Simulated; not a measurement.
# The substitutional impurity O_F in LiF (Fm-3m) at charge −1, part 2 of 2

One charge state (−1) of a substitutional impurity in LiF (Fm-3m), run in a cell of 54 host atoms with 1 F taken out and 1 O put in.

Plane-wave PAW DFT, PBEsol; relaxation and single points of a defect supercell at fixed charge in a uniform background.

So far: The starting structure; Relaxation, PBEsol.

## 3. Levels and charges at this geometry

Level of this step: plane-wave PAW DFT, PBEsol; single point of a charged defect supercell on the structure relaxed with PBEsol; PAW set soft_1.

The relaxed structure is kept and the sampling changed to a 2×2×2 shifted mesh. This run also reports how far each state near the gap is spread.

The sampling is now a 2×2×2 shifted mesh.

Contents of qm1.point/input.yaml:

```yaml
crystal:
  checkpoint: "../qm1.relax.run"
  host: checkpoint
total_charge: -1
basis:
  ecutwfc: 420
  xc_grid: 2
hamiltonian:
  xc: pbesol
  pseudopotentials: { kind: paw, paw: { folder: soft_1 }, xc_functional: pbe }
kpoints:
  mp_grid: { grid: [2, 2, 2], shift: [0.5, 0.5, 0.5] }
scf:
  occupations: { method: fermi_dirac, width: 0.01 }
  max_iter: 60
output:
  forces: true
  eigenvalues: true
  charged_corrections:
    epsilon: 2.09
    static_epsilon: 9.46
    defect_position: [0.5, 0.5, 0.5]
  eigenstates: { localisation: true }
  populations: true
  band_densities: [{ bands: [v1, v1] }, { bands: [c1, c1] }]
  write_density: true
  write_potential: true
  volumetric_format: npy
  elf: true
checkpoint:
  read: "../qm1.relax.run"
  write: "../qm1.point.run"
  compress: false
  write_wavefunctions: false
  write_every: 100000
```

Run with:

```console
dft run input.yaml --threads 4 --pin off --max-ram 7536MiB --backend cpu --events-out ev --progress --plain --runs-dir out
```

Numbers of over 12 decimals in the logs are rounded to 6 here.

The program printed:

```text
[...]
crystal.checkpoint: the structure is that of <dir>, a `relax` run, at its step 4: its result, under pbesol at a charge of -1 e; 54 atoms read, 0 with a starting moment; crystal.structure_sha256 for this input is
[...]
Crystal: 54 atoms, lattice volume = 434.138 Å³
Basis set: ecut = 420 eV, 8441 PW (Γ), exchange–correlation on 120×120×120 points (8 copies of the dense FFT grid, shifted against one another)
Bands: 189, of which v1, the nominal top of the filled ones, is band 135 counted from 1 (134 counted from 0)
Symmetry: 1 space group operations
[...]
k-points: 4 of 8 (time reversal used)
[...]
Stability of the state it starts from, as read at its close in the unpolarized treatment: not read negative (Ritz values of 1 − χ₀K, real part plus size of imaginary part, from 1.0 to 1.7, by its mixing steps under no symmetry)
[...]
iter 1 solved again at ethr=1.10e-6 eV; its pass at ethr=3.10e-3 eV (dr2=2.96e-3 eV) is discarded
[...]
SCF iter   6: F=-26929.891347 eV  HF=-26929.891347 eV  |F-HF|=1.86e-9  |Δ(HF+E_count)|=   2.03e-7  Δρ=1.68e-6  dr2=8.08e-9  ethr=3.70e-11  ⟨swp⟩=17.5  Hψ=4936  notcnv=0
SCF 1 converged in 6 iterations: F = -26929.891347 eV  dr2 = 8.08e-9
[...]
SCF converged after 6 iterations
Free energy (F): -26929.891347 eV
[...]
Internal energy: -26929.891347 eV  (E = F + TS)
E sigma→0 (E₀):  -26929.891347 eV
Fermi energy:    7.087602 eV
[...]
--- Forces (eV/Å), atoms counted from 1 ---
  atom   1  Li     0.00104736    -0.00091459     0.00084250
  atom   2  F      0.00104743    -0.00059606    -0.00009521
  [... 7 atoms left out ...]
  atom  10  F      0.00026922     0.00486266     0.00396652
  [... 5 atoms left out ...]
  atom  16  F     -0.00353502     0.00351173     0.00027141
  [... 11 atoms left out ...]
  atom  28  O      0.00213431    -0.00063568     0.00115521
  atom  29  Li    -0.00479187    -0.00233666    -0.00091259
  [... 2 atoms left out ...]
  atom  32  F      0.00026483     0.00385240    -0.00297307
  atom  33  Li    -0.00467737    -0.00026903    -0.00109623
  [... 1 atom left out ...]
  atom  35  Li    -0.00028461     0.00352997     0.00382617
  [... 9 atoms left out ...]
  atom  45  Li    -0.00056433    -0.00309770    -0.00558448
  [... 1 atom left out ...]
  atom  47  Li     0.00363210     0.00023732     0.00260834
  [... 3 atoms left out ...]
  atom  51  Li     0.00527868     0.00225594     0.00044598
  [... 3 atoms left out ...]
  max |Σ_I F_I| component: 2.58e-6 eV/Å
--- Charged-cell corrections in eV (Makov–Payne, q = -1.000 e, ε = 2.090 of the electrons, 9.460 with the ions) ---
[...]
E_corr1          = +1.314032  (monopole, q²α_M/2εL)
  F Makov-Payne    = n/a  (the rows are of the electrons' constant alone; dft place-levels tells what screens the charge)
[...]
--- Band table (eV) ---
[...]
[... further k-points left out ...]
--- Löwdin populations: 54 sites ---
  site symbol       q [e]
     0     Li      2.2261
     1      F      7.7231
  [... 7 atoms left out ...]
     9      F      7.7227
  [... 5 atoms left out ...]
    15      F      7.7227
  [... 11 atoms left out ...]
    27      O      7.3684
    28     Li      2.2382
  [... 2 atoms left out ...]
    31      F      7.7227
    32     Li      2.2382
  [... 1 atom left out ...]
    34     Li      2.2382
  [... 9 atoms left out ...]
    44     Li      2.2382
  [... 1 atom left out ...]
    46     Li      2.2382
  [... 3 atoms left out ...]
    50     Li      2.2382
  [... 3 atoms left out ...]
  spilling = 0.006376 (of n_electrons = 270.000000)
--- Band densities, each state counted as filled ---
  window                                       electrons  max residual (eV)  cut levels
  bands: [v1, v1]                               2.000000             1.7e-9           1
  bands: [c1, c1]                               2.000000             2.4e-4           0
```

Wall time 27 s (4 threads of Arm Neoverse V1, shared host); peak memory 1.7 GiB.

Under PBEsol at a 2×2×2 shifted mesh the largest force component on this structure is 0.01 eV/Å.

States next to the filling edge at the first k-point, on the run's own zero (eigenstates.tsv). The participation number counts the atoms that a state is spread over, of 54; bands count from 0.

```tsv
spin	band	energy (eV)	occupation	participation	largest share on	share
both	129	0.822	2.00	20.5	F18	0.08
both	130	0.897	2.00	23.6	F42	0.07
both	131	0.897	2.00	23.6	F38	0.07
both	132	3.917	2.00	1.8	O28	0.74
both	133	3.953	2.00	1.8	O28	0.73
both	134	3.954	2.00	1.8	O28	0.73
both	135	10.212	0.00	52.2	Li1	0.03
both	136	11.248	0.00	52.3	Li1	0.02
both	137	11.624	0.00	49.4	F54	0.03
both	138	11.701	0.00	45.3	F6	0.04
both	139	11.701	0.00	45.3	F42	0.04
```

Under PBEsol at the first k-point of a 2×2×2 shifted mesh, the highest filled state is spread over 2 of 54 atoms, and the lowest empty one, 6.26 eV above it, is spread over 52 of 54 atoms.

Löwdin populations of the atoms near the centre, and their excess over far atoms of the same element, which can also hold differences between inequivalent host sites (the log counts sites from 0):

```tsv
atom	distance from the centre (Å)	electrons	excess
O28	0.00	7.368	-
Li33	1.85	2.238	0.014
Li35	1.85	2.238	0.014
Li29	1.85	2.238	0.014
Li51	1.85	2.238	0.014
Li45	1.86	2.238	0.014
Li47	1.86	2.238	0.014
F16	2.88	7.723	0.001
```

Smooth density of the highest filled band in the ac plane at fractional y = 0.500, through the centre, with atoms of F and O within 0.45 Å of it.

Ten steps, logarithmic in the rise over the least value, from '_' (0.0 Å⁻³) to '@' (1.3 Å⁻³), each cell a mean:
```
________________________________________________
____..__________________________________________
____..::________________..______________________
______::::..__________....______________________
________----__________....______________________
________....____________________________________
________________......__________________________
______________..::--::..________________________
______________..--======::______________________
______________..--++##**==..____________________
______________..--++%%@@##--..__________________
______....______..==##@@@@##==::______......____
__________________..--##@@@@**--..____....______
____________________..--##%%##==::..____________
______________________..==++++==--..____________
________________________..------::..____________
__________________________..::::..______________
________________________________________________
________________________..__________..::..______
________________________..__________..--::______
________________________..______________::::____
__________________________________________....__
________________________________________________
________________________________________________
```
Columns run along a (8.5 Å), rows up along c (8.5 Å). Atoms in or near the plane, at fractional coordinates: F at (0.17, 0.17), F at (0.16, 0.50), F at (0.16, 0.84), F at (0.50, 0.16), O at (0.50, 0.50), F at (0.50, 0.84), F at (0.84, 0.16), F at (0.84, 0.50), F at (0.83, 0.83).

Smooth density of the lowest empty band in the ac plane at fractional y = 0.500, through the centre, with atoms of F and O within 0.45 Å of it.

Ten steps, logarithmic in the rise over the least value, from '0' (0.03 × 1e-2 Å⁻³) to '9' (4.50 × 1e-2 Å⁻³), each cell a mean:
```
432345554322344544344554
412324554223234542132455
416873455258733542487345
535995245348972453499724
543686234425872454269834
554233024431231355424413
555432123332112455543224
555544322222233445555444
443444431000123444344555
411223331022012332122344
315761231046511231377334
425995122036750121289723
433786122115762022158832
443254123211442023324522
455432234321000023443223
544554444432211123445544
543345554322233322234555
421324554211123431022455
525762454246513442365345
535996245358962443389724
543797335427972454269833
454355134433551355435622
455432244543111455543113
444555454444434455555444
```
Columns run along a (8.5 Å), rows up along c (8.5 Å). Atoms in or near the plane, at fractional coordinates: F at (0.17, 0.17), F at (0.16, 0.50), F at (0.16, 0.84), F at (0.50, 0.16), O at (0.50, 0.50), F at (0.50, 0.84), F at (0.84, 0.16), F at (0.84, 0.50), F at (0.83, 0.83).

Valence density in the ac plane at fractional y = 0.500, through the centre, with atoms of F and O within 0.45 Å of it. It is the smooth field of the valence electrons, not physical close to the nuclei.

Ten even steps from '_' (0 e/Å³) to '@' (12 e/Å³), each cell a mean:
```
________________________________________________
____....____________....______________..________
____::++==__________::++==..________..++--..____
____::%%@@--________..##@@==________..##@@--____
______--##==__________--**==..________--##++..__
________....____________....____________..::____
________________________________________________
________________________________________________
________________________________________________
______..______________..______________..________
____::++--__________..--::..________..====..____
____::%%@@::________..++++::________..**@@==____
____..==##==__________::++--..________--##++..__
________::::____________....____________..::..__
________________________________________________
________________________________________________
________________________________________________
______..________________________________________
____::==--__________..==::__________..==--______
____::##@@--________::##@@--________..##@@==____
______--##==..________==%%++..________--%%++..__
________::::__________..::::____________::::..__
________________________________________________
________________________________________________
```
Columns run along a (8.5 Å), rows up along c (8.5 Å). Atoms in or near the plane, at fractional coordinates: F at (0.17, 0.17), F at (0.16, 0.50), F at (0.16, 0.84), F at (0.50, 0.16), O at (0.50, 0.50), F at (0.50, 0.84), F at (0.84, 0.16), F at (0.84, 0.50), F at (0.83, 0.83).

From the caveats of place-levels on the PBEsol run of this state at a 2×2×2 shifted mesh, each cut to its opening words:

- charge −1: its alignment with the host at atomic sites is doubtful: the cell is too small to show whether the defect's potential has decayed: take a larger one

## 4. What came out

```yaml
charge: −1
total_moment: none, the run has no spin polarisation
energy_gained_in_the_first_finished_relaxation_of_this_state_as_set_up: 1.09 eV, from the randomly displaced start
largest_displacement_from_the_ideal_sites: 0.15 Å
neighbours_of_o28: Li 1.85, Li 1.85, Li 1.85, Li 1.85, Li 1.85, Li 1.85 Å
correction_by_place_levels_image_charge_and_alignment_pbesol: 0.32 eV
move_of_o28_off_its_site: 0.00 Å
highest_filled_state_at_the_first_k_point: spread over 2 of 54 atoms
lowest_empty_state_at_the_first_k_point: 6.26 eV above it, spread over 52 of 54 atoms
```

At charge −1 the cell relaxes by 1.09 eV from its start (a figure that depends in part on that start) in its first finished relaxation; after the last one (PBEsol) atoms stand up to 0.15 Å from the ideal sites; at the first k-point the highest filled state is spread over 2 of 54 atoms and the lowest empty one lies 6.26 eV above it. place-levels (PBEsol) holds charge −1 at 0 μB, and puts (0/−1) at 2.70 eV above the valence top, with a gap of 9.06 eV. The energy fell by 1.089 eV from the randomly displaced start; against the sites as typed, Li51 ends farthest off, by 0.15 Å, once the mean shift is taken out. Against a neutral run at the same places, place-levels reads the difference in charge as narrow (1.00 Å where it is widest against the cell, wide from 1.20 Å); the carrier so read can be that of either run. What this leaves open: the images are only 8.5 Å apart; PBEsol makes the gap too small and tends to spread out bound carriers.

[Logs are printed without paths, hosts, clocks, repeated set-up lines and the standing remarks that a program may print on its own settings, such as how far it seeks lower states.]

[Hosts, paths, dates, database ids (printed as entryN), source tags and the programs' standing remarks are cut or masked in the printed files.]

[A defect's name tells the site on which it was built; relaxed atoms can leave that site.]

[For some hosts the program warned that the k-mesh of the response run may be too coarse for force constants and the static dielectric constant; such warnings are not shown here.]
